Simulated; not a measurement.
Related calculations, starting from Bi2Te3 (Tellurobismuthite).

It takes space group R-3m (No. 166, trigonal). Conventional cell: a = 4.386 Å, b = 4.386 Å, c = 30.497 Å, α = 90.00°, β = 90.00°, γ = 120.00°. Nearest to Bi lie 6 Te at 3.07 to 3.25 Å. Nearest to Te lie 6 Bi at 3.25 Å. Te has 3 Bi at 3.07 Å nearest. Farther neighbours and most contacts between anions are not listed.

```cif
data_structure
_symmetry_space_group_name_H-M 'P 1'
_symmetry_Int_Tables_number 1
_cell_length_a 10.4763
_cell_length_b 10.4763
_cell_length_c 10.4763
_cell_angle_alpha 24.166
_cell_angle_beta 24.166
_cell_angle_gamma 24.166
_cell_volume 169.36
loop_
_atom_site_label
_atom_site_type_symbol
_atom_site_fract_x
_atom_site_fract_y
_atom_site_fract_z
_atom_site_occupancy
Bi1 Bi 0.40000 0.40000 0.40000 1
Bi2 Bi 0.60000 0.60000 0.60000 1
Te3 Te 0.00000 0.00000 0.00000 1
Te4 Te 0.20950 0.20950 0.20950 1
Te5 Te 0.79050 0.79050 0.79050 1
```

The cell and positions come from the Crystallography Open Database and are kept as given unless a step says otherwise. Spin-orbit coupling is left out unless a run names it.

Gaps on one mesh (4×4×4 mesh, 706 empty bands, screening to 150 eV, PAW set soft_1 files) as the start is changed. Program: an electronic-structure code.

| run | exact-exchange fraction | start gap (eV) | G0W0 gap (eV) |
| --- | --- | --- | --- |
| PBE | 0 | 0.300 | 0.501 |
| PBE with 10 % screened exact exchange | 0.1 | 0.425 | 0.554 |
| PBE with 30 % screened exact exchange | 0.3 | 0.725 | 0.661 |
| PBE with 60 % screened exact exchange | 0.6 | 1.286 | 0.853 |
| PBE with 75 % screened exact exchange | 0.75 | 1.610 | 0.960 |

Fit the last column against the exact-exchange fraction by a straight line and predict the withheld run, PBE with 20 % screened exact exchange (exact-exchange fraction = 0.2). How good is the prediction?

Least squares: the means are x = 0.35 and y = 0.706 eV; Σ(x − x̄)(y − ȳ) = 0.2503 and Σ(x − x̄)² = 0.41, so the slope is 0.6104.

G0W0: 0.492 +0.6104 x eV, with an r.m.s. residual of 0.009 eV. It predicts 0.614 eV; the run gave 0.605 eV, a miss of −0.009 eV, 2 % of the range of the series. The prediction is good.

The start's gap rises by 1.75 eV per unit and the G0W0 gap by 0.61 eV, 35 % of it: G0W0 removes part of the dependence on its start, not all.

Limits: not at the basis limit; model gap, bands may invert with spin-orbit coupling; mesh may overstate the screening; no spin-orbit coupling.

Measured cost of this study's runs, whether or not they are used above (G0W0, Bi2Te3, 5 atoms, k-mesh 4×4×4, cutoff 420 eV, 706 empty bands, screening cutoff 150 eV, contour deformation), all on 1 × NVIDIA H100 80GB HBM3 (shared by up to 6 runs) with 3 threads of AMD EPYC 7R13 (Zen 3), shared host:

| level | runs | wall time |
| --- | --- | --- |
| PBE | 1 | 79 s |
| screened hybrid | 5 | 3 to 5 min each |

[Paths, hosts, dates, memory and timing lines, banners, echoed tables and standing remarks are left out of the program output.]

[Logs are printed without paths, hosts, clocks, repeated set-up lines and the standing remarks that a program may print on its own settings, such as how far it seeks lower states.]

[Runs of the session that timed out or met a known fault of the program may be left out.]

[Cells called generated may have been cut or substituted from an entry of the Crystallography Open Database or the Materials Project.]

[Hosts, paths, dates, database ids (printed as entryN), source tags and the programs' standing remarks are cut or masked in the printed files.]
